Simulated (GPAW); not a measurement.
## Quasiparticle gap of SnBi2Te4 (R-3m) in GPAW

How does a plane-wave GW calculation on SnBi2Te4 (R-3m) run from the first input to the gap?

Program: GPAW 26.7.0. Level of theory: LDA and many-body steps on it, plane waves. Results are calculated unless marked as measured.

## 1. The structure

The structure is trigonal, space group R-3m (No. 166). The conventional cell has a = 4.439 Å, b = 4.439 Å, c = 43.366 Å, α = 90.00°, β = 90.00°, γ = 120.00°. Nearest to Sn lie 6 Te at 3.17 Å. Nearest to Bi lie 6 Te at 3.07 to 3.29 Å. Te has 3 Bi at 3.07 Å nearest. Te has 3 Sn at 3.17 Å and 3 Bi at 3.29 Å nearest. Farther neighbours and most contacts between anions are not listed.

The cell and positions are those that the Materials Project relaxed with its own functionals (PBE, PBE+U or r2SCAN), kept fixed. Spin-orbit coupling is left out unless a step names it.

## 2. Ground state

This step: GPAW 26.7.0; DFT, LDA, plane waves, PAW.

The ground-state density comes first.

run.py reads:

```python
import json
import numpy as np
from gpaw.mpi import world
from ase import Atoms
from gpaw import GPAW, PW, FermiDirac

atoms = Atoms(['Sn', 'Bi', 'Bi', 'Te', 'Te', 'Te', 'Te'],
    cell=[[2.2195336706, 1.2814483622, 14.4552913505],
      [-2.2195336706, 1.2814483622, 14.4552913505],
      [0.0000000000, -2.5628967244, 14.4552913505]],
    scaled_positions=[[0.0000000000, 0.0000000000, 0.0000000000],
      [0.5763356700, 0.5763356700, 0.5763356700],
      [0.4236643300, 0.4236643300, 0.4236643300],
      [0.8706154700, 0.8706154700, 0.8706154700],
      [0.7095429800, 0.7095429800, 0.7095429800],
      [0.2904570200, 0.2904570200, 0.2904570200],
      [0.1293845300, 0.1293845300, 0.1293845300]],
    pbc=(True, True, True))
calc = GPAW(mode=PW(450),
    xc='LDA',
    kpts={'size': (6, 6, 6), 'gamma': True},
    occupations=FermiDirac(0.001),
    nbands=-9,
    convergence={'density': 1e-6, 'bands': -3},
    maxiter=100,
    txt='gs.txt')
atoms.calc = calc
res = {'energy': atoms.get_potential_energy()}
kpts = calc.get_ibz_k_points()
res['kpts'] = kpts
res['eigenvalues'] = [calc.get_eigenvalues(kpt=k) for k in range(len(kpts))]
res['n_electrons'] = calc.get_number_of_electrons()
calc.write('gs.gpw')

if world.rank == 0:
    with open('result.json', 'w') as f:
        json.dump(res, f, default=lambda x: x.tolist())
```

Started as:

```
$ mpirun -n 4 gpaw python run.py
```

Numbers of over 12 decimals in the logs are rounded to 6 here.

The log of the run:

```text
__  _  _
 | _ |_)|_||  |
 |__||  | ||/\| - 26.7.0

Input parameters:
  mode=PW(ecut=450.000000),
  convergence={'density': 1e-06, 'bands': -3},
  kpts=MonkhorstPack(size=(6, 6, 6), gamma=True),
  maxiter=100,
  nbands=-9,
  occupations=Occupations(name='fermi-dirac', width=0.001, fixmagmom=False),
  xc=XC(name='LDA')
  [... matrices ...]
Diagonalizing LCAO Hamiltonian
Converting LCAO to pw mode

       Te

       Te

       Bi

       Bi

       Te

       Te

       Sn

Atoms  # Å, Bohr magnetons
|   | symbol |         x |         y |         z |    initial magnetic moments |
| 0 |     Sn |  0.000000 |  0.000000 |  0.000000 | ( 0.0000,  0.0000,  0.0000) |
| 1 |     Bi | -0.000000 | -0.000000 | 24.993300 | ( 0.0000,  0.0000,  0.0000) |
| 2 |     Bi |  0.000000 |  0.000000 | 18.372574 | ( 0.0000,  0.0000,  0.0000) |
| 3 |     Te | -0.000000 |  0.000000 | 37.755001 | ( 0.0000,  0.0000,  0.0000) |
| 4 |     Te |  0.000000 | -0.000000 | 30.769952 | ( 0.0000,  0.0000,  0.0000) |
| 5 |     Te | -0.000000 | -0.000000 | 12.595923 | ( 0.0000,  0.0000,  0.0000) |
| 6 |     Te | -0.000000 |  0.000000 |  5.610873 | ( 0.0000,  0.0000,  0.0000) |

Unit cell  # Å
| periodic |         x |         y |         z |   lengths |    angles |
|      yes |  2.219534 |  1.281448 | 14.455291 | 14.680732 | 17.391426 |
|      yes | -2.219534 |  1.281448 | 14.455291 | 14.680732 | 17.391426 |
|      yes |  0.000000 | -2.562897 | 14.455291 | 14.680732 | 17.391426 |

Number of symmetries: 12
Symmetry operations  # r_c * U_cc + t_c -> r_c
|    | kind |            matrix            |
|  0 |  E   |  1, 0, 0,  0, 1, 0,  0, 0, 1 |
|  1 |  σ   |  1, 0, 0,  0, 0, 1,  0, 1, 0 |
|  2 |  σ   |  0, 1, 0,  1, 0, 0,  0, 0, 1 |
|  3 |  C3  |  0, 1, 0,  0, 0, 1,  1, 0, 0 |
|  4 |  C3  |  0, 0, 1,  1, 0, 0,  0, 1, 0 |
|  5 |  σ   |  0, 0, 1,  0, 1, 0,  1, 0, 0 |
|  6 |  C2  |  0, 0,-1,  0,-1, 0, -1, 0, 0 |
|  7 |  S6  |  0, 0,-1, -1, 0, 0,  0,-1, 0 |
|  8 |  S6  |  0,-1, 0,  0, 0,-1, -1, 0, 0 |
|  9 |  C2  |  0,-1, 0, -1, 0, 0,  0, 0,-1 |
| 10 |  C2  | -1, 0, 0,  0, 0,-1,  0,-1, 0 |
| 11 |  i   | -1, 0, 0,  0,-1, 0,  0, 0,-1 |

BZ-sampling:
  Number of BZ points: 216
  Number of IBZ points: 32

  Monkhorst-Pack size: [6, 6, 6]
  Monkhorst-Pack shift: [0.083333, 0.083333, 0.083333]

K-points  # in reciprocal-cell coordinates
|     |                                coordinates |     weight |
|   0 | (  0.00000000,   0.00000000,   0.00000000) | 0.00462963 |
|   1 | (  0.16666667,   0.00000000,  -0.16666667) | 0.02777778 |
|   2 | (  0.16666667,   0.00000000,   0.00000000) | 0.02777778 |
|   3 | (  0.16666667,   0.16666667,  -0.16666667) | 0.02777778 |
|   4 | (  0.16666667,   0.16666667,   0.00000000) | 0.02777778 |
|   5 | (  0.16666667,   0.16666667,   0.16666667) | 0.00925926 |
|   6 | (  0.33333333,  -0.16666667,  -0.16666667) | 0.02777778 |
|   7 | (  0.33333333,   0.00000000,  -0.33333333) | 0.02777778 |
|   8 | (  0.33333333,   0.00000000,  -0.16666667) | 0.05555556 |
|   9 | (  0.33333333,   0.00000000,   0.00000000) | 0.02777778 |
| ... |                                            |            |
|  31 | (  0.50000000,   0.50000000,   0.50000000) | 0.00462963 |

Plane wave coefficients: 5403
Cutoff: 450.000000 eV

Spin-components: 1 (collinear spins)
Bands:           43
Projectors:      38
Spin-degeneracy: 2
Datatype:        complex128

  Storage: CPU
  Wave functions: 118_952_448 bytes (29_738_112 per core)
  Projectors: 91_289_088 bytes (22_822_272 per core)
  [... matrices ...]
Parallelization:
  kpt:    4
  domain: 1
  band:   1

Density:
  Valence electrons: 68.0
  Components: 1
  Grid points: [72 72 72]
  Charge: 0.0  # |e|

Potential:
  Grid points: [72 72 72]

species:
  Sn:
    name:    Tin
    Z:       50.0
    valence: 14
    core:    36
    charge:  0.0  # [|e|]
    compensation charges:
      type: gauss
      rc: 0.38  # [Å]
      lmax: 2
    cutoffs:
      filter: 2.23  # [Å]
      core: 2.35  # [Å]
    projectors
    | kind |    occ | energy [eV] | rcut [Å] |
    |   5s |  2.000 |     -10.799 |    1.201 |
    |   5p |  2.000 |      -3.869 |    1.270 |
    |   4d | 10.000 |     -25.910 |    1.185 |
    |    s |        |      16.413 |    1.201 |
    |    p |        |      23.342 |    1.270 |
    |    d |        |       1.302 |    1.185 |

    Using partial waves for Sn as LCAO basis

  Bi:
    name:    Bismuth
    Z:       83.0
    valence: 15
    core:    68
    charge:  0.0  # [|e|]
    compensation charges:
      type: gauss
      rc: 0.38  # [Å]
      lmax: 2
    cutoffs:
      filter: 2.23  # [Å]
      core: 2.33  # [Å]
    projectors
    | kind |    occ | energy [eV] | rcut [Å] |
    |   6s |  2.000 |     -14.665 |    1.286 |
    |   6p |  3.000 |      -4.777 |    1.275 |
    |   5d | 10.000 |     -27.225 |    1.349 |
    |    s |        |      12.546 |    1.286 |
    |    p |        |      22.434 |    1.275 |
    |    d |        |      -0.013 |    1.349 |

    Using partial waves for Bi as LCAO basis

  Te:
    name:    Tellurium
    Z:       52.0
    valence: 6
    core:    46
    charge:  0.0  # [|e|]
    compensation charges:
      type: gauss
      rc: 0.36  # [Å]
      lmax: 2
    cutoffs:
      filter: 2.09  # [Å]
      core: 3.17  # [Å]
    projectors
    | kind |    occ | energy [eV] | rcut [Å] |
    |   5s |  2.000 |     -15.337 |    1.180 |
    |   5p |  4.000 |      -6.113 |    1.196 |
    |    s |        |      11.875 |    1.180 |
    |    p |        |      21.098 |    1.196 |
    |    d |        |       0.000 |    1.238 |

    Using partial waves for Te as LCAO basis

Reference energy: -2075492.266733  # eV

eigensolver:
  PPCG
  Converge bands: -3
  niter=2

density mixing:
  MSR1-Mixer
  Pratt-step length: 0.05
  Maximum mixing coefficient: 0.75
  Old densities: 10
  SVD Regularization: 0.005
  Good broyden scale: 1.0
  Trust region scale: 1.0
  Backstep threshold: 4.0
  History deletion threshold: 6.0
  Fourier metric: weight=20.0, sigma=0.015

occupation numbers:
  Fermi-Dirac:
    width: 0.0010  # eV

poisson solver:
  ecut: 3600.000000  # eV

xc functional:
  name: None

Initialization done in: 9.078 s

convergence criteria:
- Maximum integral of absolute [dens]ity change: 1e-06 electrons / valence electron
- Maximum [total energy] change in last 3 cyles: 0.0005 eV / valence electron
- Maximum integral of absolute [eigenst]ate change: 4e-08 eV^2 / valence electron
maximum number of iterations: 100

SCF iterations
|iter     |     time |      energy | eigst |  dens |
|iter:   1|  |  -32.709554 | +0.03 |       |
|iter:   2|  |  -32.632565 | -1.34 | -1.34 |
|iter:   3|  |  -32.627170 | -1.72 | -1.41 |
|iter:   4|  |  -32.466572 | -1.43 | -1.54 |
|iter:   5|  |  -32.361927 | -2.18 | -1.74 |
|iter:   6|  |  -32.360211 | -3.09 | -2.32 |
|iter:   7|  |  -32.359894c| -3.85 | -2.85 |
|iter:   8|  |  -32.359920c| -4.38 | -3.42 |
|iter:   9|  |  -32.359936c| -4.83 | -4.03 |
|iter:  10|  |  -32.359937c| -5.06 | -4.73 |
|iter:  11|  |  -32.359938c| -5.13 | -4.99 |
|iter:  12|  |  -32.359938c| -5.73 | -5.44 |
|iter:  13|  |  -32.359938c| -6.55 | -6.16c|
|iter:  14|  |  -32.359938c| -7.13 | -6.75c|
|iter:  15|  |  -32.359938c| -7.72c| -7.16c|

Converged in 15 steps
SCF loop duration: 230.957 s (15.397 s/step)
Energy contributions relative to reference atoms: (reference = -2075492.266733)
  [... matrices ...]
Energy contributions:
  Kinetic:          54.217984
  Coulomb:         -55.298846
  Zero:             -2.263971
  External:          0.000000
  Xc:              -29.015104
  Entropy:          -0.000000
  Spinorbit:         0.000000
  ----------------------------
  Free energy:     -32.359938
  Extrapolated:    -32.359938

dipole moment: (-0.000000, 0.000000, -148.152570)  # |e|*Ang

Fermi level: 5.220
Eigenvalues  # (at kpt = [0.000, 0.000, 0.000])
| band index |      eig [eV] | occ [0-2] |
|          0 |       -18.270 |     2.000 |
|        ... |               |           |
|         26 |         3.280 |     2.000 |
|         27 |         3.280 |     2.000 |
|         28 |         3.796 |     2.000 |
|         29 |         3.796 |     2.000 |
|         30 |         3.917 |     2.000 |
|         31 |         3.917 |     2.000 |
|         32 |         4.181 |     2.000 |
|         33 |         4.548 |     2.000 |
|         34 |         5.443 |     0.000 |
[...]
|         38 |         6.201 |     0.000 |
|         39 |         6.207 |     0.000 |
|         40 |         7.444 |     0.000 |
|         41 |         7.664 |     0.000 |
|         42 |         7.664 |     0.000 |

Gap: 0.489 eV
Transition (v -> c):
  (s=0, k=13, n=33, [0.33, 0.17, 0.17]) -> (s=0, k=31, n=34, [0.50, 0.50, 0.50])
Direct/indirect transitions are different
Direct gap: 0.572 eV
Transition at: (s=0, k=31, n=33, [0.50, 0.50, 0.50])
# Writing to gs.gpw (mode='')
  [... matrices ...]
```

Run time: 4 min. Hardware: 4 MPI ranks of Arm Neoverse V2, shared host; peak memory 3.5 GiB; 16 min of CPU time.

This step gave:

* total energy: -32.36 eV
* gap: 0.4895 eV
* k of the valence top: 0.3333, 0.1667, 0.1667
* k of the conduction bottom: 0.5, 0.5, 0.5
* least direct gap: 0.5718 eV

The gap is indirect, with the least direct gap 0.08 eV higher.

## 3. Bands along the symmetry lines

The cheap functional maps the bands first; the places of the edges decide which points the dearer methods must see.

run.py reads:

```python
import json
import numpy as np
from gpaw.mpi import world
from gpaw import GPAW

path = [[0.000000, 0.000000, 0.000000],
    [0.062500, 0.062500, 0.062500],
    [0.125000, 0.125000, 0.125000],
    [0.187500, 0.187500, 0.187500],
    [0.250000, 0.250000, 0.250000],
    [0.312500, 0.312500, 0.312500],
    [0.375000, 0.375000, 0.375000],
    [0.437500, 0.437500, 0.437500],
    [0.500000, 0.500000, 0.500000],
    [0.541012, 0.458988, 0.500000],
    [0.582024, 0.417976, 0.500000],
    [0.623035, 0.376965, 0.500000],
    [0.664047, 0.335953, 0.500000],
    [0.705059, 0.294941, 0.500000],
    [0.746071, 0.253929, 0.500000],
    [0.787082, 0.212918, 0.500000],
    [0.828094, 0.171906, 0.500000],
    [0.500000, -0.171906, 0.171906],
    [0.500000, -0.150418, 0.150418],
    [0.500000, -0.128929, 0.128929],
    [0.500000, -0.107441, 0.107441],
    [0.500000, -0.085953, 0.085953],
    [0.500000, -0.064465, 0.064465],
    [0.500000, -0.042976, 0.042976],
    [0.500000, -0.021488, 0.021488],
    [0.500000, 0.000000, 0.000000],
    [0.437500, 0.000000, 0.000000],
    [0.375000, 0.000000, 0.000000],
    [0.312500, 0.000000, 0.000000],
    [0.250000, 0.000000, 0.000000],
    [0.187500, 0.000000, 0.000000],
    [0.125000, 0.000000, 0.000000],
    [0.062500, 0.000000, 0.000000],
    [0.000000, 0.000000, 0.000000],
    [0.041994, -0.041994, 0.000000],
    [0.083988, -0.083988, 0.000000],
    [0.125982, -0.125982, 0.000000],
    [0.167976, -0.167976, 0.000000],
    [0.209971, -0.209971, 0.000000],
    [0.251965, -0.251965, 0.000000],
    [0.293959, -0.293959, 0.000000],
    [0.335953, -0.335953, 0.000000],
    [0.664047, 0.000000, 0.335953],
    [0.643541, 0.000000, 0.356459],
    [0.623035, 0.000000, 0.376965],
    [0.602529, 0.000000, 0.397471],
    [0.582024, 0.000000, 0.417976],
    [0.561518, 0.000000, 0.438482],
    [0.541012, 0.000000, 0.458988],
    [0.520506, 0.000000, 0.479494],
    [0.500000, 0.000000, 0.500000],
    [0.437500, 0.000000, 0.437500],
    [0.375000, 0.000000, 0.375000],
    [0.312500, 0.000000, 0.312500],
    [0.250000, 0.000000, 0.250000],
    [0.187500, 0.000000, 0.187500],
    [0.125000, 0.000000, 0.125000],
    [0.062500, 0.000000, 0.062500],
    [0.000000, 0.000000, 0.000000]]
calc = GPAW('gs.gpw').fixed_density(kpts=path,
    symmetry='off',
    nbands=44,
    convergence={'bands': 40},
    txt='bands.txt')
res = {}
kpts = calc.get_ibz_k_points()
res['kpts'] = kpts
res['eigenvalues'] = [calc.get_eigenvalues(kpt=k) for k in range(len(kpts))]
res['n_electrons'] = calc.get_number_of_electrons()

if world.rank == 0:
    with open('result.json', 'w') as f:
        json.dump(res, f, default=lambda x: x.tolist())
```

Started as:

```
$ mpirun -n 4 gpaw python run.py
```

The log of the run:

```text
Diagonalizing LCAO Hamiltonian
Converting LCAO to pw mode
convergence criteria:
- Maximum integral of absolute [eigenst]ate change: 4e-08 eV^2 / valence electron
maximum number of iterations: 100

SCF iterations
|iter     |     time |      energy | eigst |  dens |
|iter:   1|  |             | +0.03 |       |
|iter:   2|  |             | -1.33 |       |
|iter:   3|  |             | -2.19 |       |
[...]
|iter:  10|  |             | -6.30 |       |
|iter:  11|  |             | -6.97 |       |
|iter:  12|  |             | -7.60c|       |
SCF steps: 12
  __  _  _
 | _ |_)|_||  |
 |__||  | ||/\| - 26.7.0

Input parameters:
  mode=PW(ecut=450.000000),
  convergence={'bands': 40},
  gpts=array([72, 72, 72]),
  kpts=KPoints(kpts=array([[ 0.      ,  0.      ,  0.      ],
         [ 0.0625  ,  0.0625  ,  0.0625  ],
         [ 0.125   ,  0.125   ,  0.125   ],
         [ 0.1875  ,  0.1875  ,  0.1875  ],
[...]
[ 0.541012,  0.458988,  0.5     ],
         [ 0.582024,  0.417976,  0.5     ],
         [ 0.623035,  0.376965,  0.5     ],
[...]
[ 0.5     , -0.171906,  0.171906],
         [ 0.5     , -0.150418,  0.150418],
         [ 0.5     , -0.128929,  0.128929],
[...]
[ 0.5     , -0.042976,  0.042976],
         [ 0.5     , -0.021488,  0.021488],
[...]
[ 0.293959, -0.293959,  0.      ],
         [ 0.335953, -0.335953,  0.      ],
         [ 0.664047,  0.      ,  0.335953],
         [ 0.643541,  0.      ,  0.356459],
         [ 0.623035,  0.      ,  0.376965],
[...]
[ 0.541012,  0.      ,  0.458988],
         [ 0.520506,  0.      ,  0.479494],
[...]
[ 0.125   ,  0.      ,  0.125   ],
         [ 0.0625  ,  0.      ,  0.0625  ],
         [ 0.      ,  0.      ,  0.      ]])),
  maxiter=100,
  nbands=44,
  occupations=Occupations(name='fermi-dirac', width=0.001, fixmagmom=False),
  parallel={},
  symmetry=Symmetry(point_group=False, time_reversal=False),
  xc=XC(name='LDA')
  [... matrices ...]
timing:  # [seconds]
  Total: 0.035  # ━━━━━━━━━━━━━━━━━━━━━━━━━━━━━━━━━━━━━━━━━━━━━━━━━━━━━━━━━━━
```

It took 5.6 min on 4 MPI ranks; peak memory 3.4 GiB; 22 min of CPU time.

Numbers from this step:

* gap: 0.5435 eV
* k of the valence top: 0.582, 0.418, 0.5
* k of the conduction bottom: 0.5, 0.5, 0.5
* least direct gap: 0.5718 eV

The gap is 0.544 eV, +0.054 eV from the run before at this level.

The electronic bands at the labelled points (eV, zero at the top of the highest filled band):

```csv
point,band 31,band 32,band 33,band 34,band 35,band 36,band 37,band 38
Γ,-0.84,-0.84,-0.58,-0.21,0.69,1.21,1.21,1.44
halfway,-0.80,-0.80,-0.68,-0.11,0.62,1.12,1.12,1.50
T,-0.78,-0.77,-0.77,-0.03,0.54,1.06,1.06,1.55
halfway,-1.23,-1.08,-0.54,-0.25,1.18,1.85,1.92,2.11
H2,-1.97,-1.06,-0.84,-0.30,1.44,1.70,1.97,2.91
jump to H0,-1.97,-1.06,-0.84,-0.30,1.44,1.70,1.97,2.91
halfway,-1.79,-1.03,-0.68,-0.28,1.20,1.30,1.73,2.65
L,-1.29,-1.19,-1.03,-0.69,1.21,1.29,1.80,2.06
halfway,-1.35,-0.81,-0.79,-0.21,1.26,1.59,1.61,2.09
Γ,-0.84,-0.84,-0.58,-0.21,0.69,1.21,1.21,1.44
halfway,-0.89,-0.72,-0.63,-0.24,1.28,1.50,1.61,1.92
S0,-1.89,-1.14,-0.81,-0.31,1.52,1.57,2.15,2.68
jump to S2,-1.89,-1.14,-0.81,-0.31,1.52,1.57,2.15,2.68
halfway,-1.49,-1.47,-0.90,-0.42,1.66,1.67,2.15,2.29
F,-1.86,-1.33,-0.87,-0.41,0.81,1.47,2.09,2.21
halfway,-0.99,-0.90,-0.80,-0.22,1.19,1.57,1.71,2.00
Γ,-0.84,-0.84,-0.58,-0.21,0.69,1.21,1.21,1.44
```

## 4. Empty states on the mesh, 4×4×4 mesh, 570 bands

The sums over transitions need many empty states on a uniform mesh; this step solves for them.

run.py reads:

```python
import json
import numpy as np
from gpaw.mpi import world
from gpaw import GPAW

calc = GPAW('gs.gpw').fixed_density(kpts={'size': (4, 4, 4), 'gamma': True},
    parallel={'domain': 1, 'band': 1},
    txt='nscf.txt')
calc.diagonalize_full_hamiltonian(nbands=570)
calc.write('full.gpw', mode='all')
res = {}
kpts = calc.get_ibz_k_points()
res['kpts'] = kpts
res['eigenvalues'] = [calc.get_eigenvalues(kpt=k) for k in range(len(kpts))]
res['n_electrons'] = calc.get_number_of_electrons()

if world.rank == 0:
    with open('result.json', 'w') as f:
        json.dump(res, f, default=lambda x: x.tolist())
```

Started as:

```
$ mpirun -n 4 gpaw python run.py
```

The log of the run:

```text
Diagonalizing LCAO Hamiltonian
Converting LCAO to pw mode
convergence criteria:
- Maximum integral of absolute [eigenst]ate change: 4e-08 eV^2 / valence electron
maximum number of iterations: 100

SCF iterations
|iter     |     time |      energy | eigst |  dens |
|iter:   1|  |             | +0.02 |       |
|iter:   2|  |             | -1.36 |       |
|iter:   3|  |             | -2.28 |       |
[...]
|iter:  19|  |             | -6.40 |       |
|iter:  20|  |             | -7.31 |       |
|iter:  21|  |             | -7.77c|       |
SCF steps: 21
  __  _  _
 | _ |_)|_||  |
 |__||  | ||/\| - 26.7.0

Input parameters:
  mode=PW(ecut=450.000000),
  convergence={'density': 1e-06, 'bands': -3},
  gpts=array([72, 72, 72]),
  kpts=MonkhorstPack(size=(4, 4, 4), gamma=True),
  maxiter=100,
  nbands=43,
  occupations=Occupations(name='fermi-dirac', width=0.001, fixmagmom=False),
  parallel={'domain': 1, 'band': 1},
  xc=XC(name='LDA')
Matrix size: 5403x5403
# Writing to full.gpw (mode='all')
  [... matrices ...]

timing:  # [seconds]
  Total: 608.786  # ━━━━━━━━━━━━━━━━━━━━━━━━━━━━━━━━━━━━━━━━━━━━━━━━━━━━━━━━━
```

Elapsed: 12 min, on 4 MPI ranks; peak memory 12 GiB; 49 min of CPU time.

This step gave:

| Item | Value |
| --- | --- |
| gap | 0.5718 eV |
| k of the valence top | 0.5, 0.5, 0.5 |
| k of the conduction bottom | 0.5, 0.5, 0.5 |
| least direct gap | 0.5718 eV |
| k points computed | 13 |
| lowest point of the top converged band, above the valence top | 87.0717 eV |

On this mesh the gap is 0.572 eV. The earlier step found 0.489 eV, so this mesh misses an edge.

(Part 1 of 2 ends here.)

[Paths, hosts, dates, memory and timing lines, banners, echoed tables and standing remarks are left out of the program output.]

[Logs are printed without paths, hosts, clocks, repeated set-up lines and the standing remarks that a program may print on its own settings, such as how far it seeks lower states.]

[Runs of the session that timed out or met a known fault of the program may be left out.]

[Hosts, paths, dates, database ids (printed as entryN), source tags and the programs' standing remarks are cut or masked in the printed files.]
